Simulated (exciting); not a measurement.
Consider ZrS2, space group P-3m1.

```xyz
3
Lattice="3.6300 0.0000 0.0000 -1.8150 3.1437 0.0000 0.0000 0.0000 5.8500" Properties=species:S:1:pos:R:3 pbc="T T T"
Zr    0.0000    0.0000    0.0000
S     1.8150    1.0479    4.3922
S     0.0000    2.0958    1.4578
```

Absorber: atom 2, with nearest neighbours 3 Zr at 2.55 Å (site symmetry 3m). Method: exciting, all-electron LAPW+lo, LDA, exchange and screened direct term (singlet BSE), 5×5×2 shifted k points, 30 conduction bands, |G+q| up to 3 bohr⁻¹, full RPA screening with nempty = 55, Lorentzian half width 0.45 eV.

What does the S K spectrum look like, and is there a bound core exciton?

Bound core exciton? Undecided on this mesh: the first bright state (over 5 % of the brightest) lies at -0.39 eV from the Kohn–Sham onset. Maxima (height): 0.3 eV (0.80), 3.1 eV (1.00), 6.4 eV (0.66), 8.4 eV (0.77), 10.3 eV (0.58), 16.3 eV (0.36) and 19.9 eV (0.38); 2 lower ones aren't listed.

Energy from the Kohn–Sham onset, core level to the lowest empty state found on the meshes used; Im ε in relative units:

```
E (eV)  Im ε
  -4.5  0.02
  -4.0  0.03
  -3.5  0.03
  -3.0  0.04
  -2.5  0.06
  -2.0  0.08
  -1.5  0.12
  -1.0  0.24
  -0.5  0.55
   0.0  0.76
   0.5  0.80
   1.0  0.79
   1.5  0.75
   2.0  0.60
   2.5  0.60
   3.0  0.97
   3.5  0.79
   4.0  0.58
   4.5  0.45
   5.0  0.38
   5.5  0.44
   6.0  0.58
   6.5  0.66
   7.0  0.61
   7.5  0.70
   8.0  0.76
   8.5  0.76
   9.0  0.69
   9.5  0.60
  10.0  0.57
  10.5  0.58
  11.0  0.46
  11.5  0.37
  12.0  0.33
  12.5  0.30
  13.0  0.29
  13.5  0.32
  14.0  0.36
  14.5  0.36
  15.0  0.33
  15.5  0.34
  16.0  0.35
  16.5  0.35
  17.0  0.35
  17.5  0.33
  18.0  0.33
  18.5  0.37
  19.0  0.37
  19.5  0.37
  20.0  0.37
  20.5  0.33
  21.0  0.32
```

A mesh of 50 points doesn't converge binding energies, and fine structure above the first lines is partly noise of the mesh. The kernel cutoff is low for a compact core orbital, so the effect of exchange is a lower bound. The zero comes from the unshifted 5×5×2 ground-state mesh; it is exact only where the band minimum lies on that mesh. The Kohn–Sham onset, 2390 eV, is no photon energy (tabulated edge of the element: 2472 eV): the scale needs a rigid shift. No quasiparticle correction widens the gap or stretches the bands. Vibrations and energy-dependent lifetimes are left out. The structure is a published determination, not relaxed.

Measured cost of this study's runs, whether or not they are used above (exciting, LDA, LAPW, ZrS2, 3 atoms, k-mesh 5×5×2), all on 4 MPI ranks of Intel Xeon at 2.70GHz, shared host:

| run | empty bands | runs | wall time |
| --- | --- | --- | --- |
| SCF | – | 2 | 20 to 21 s each |
| core-level BSE | 30 | 1 | 11 min |

Each time is that of one step. Some steps read the files of earlier runs, which need not all be listed here.

[Banner, clock and machine lines of the logs are left out without a mark of their own.]

[Logs are printed without paths, hosts, clocks, repeated set-up lines and the standing remarks that a program may print on its own settings, such as how far it seeks lower states.]

[Hosts, paths, dates, database ids (printed as entryN), source tags and the programs' standing remarks are cut or masked in the printed files.]
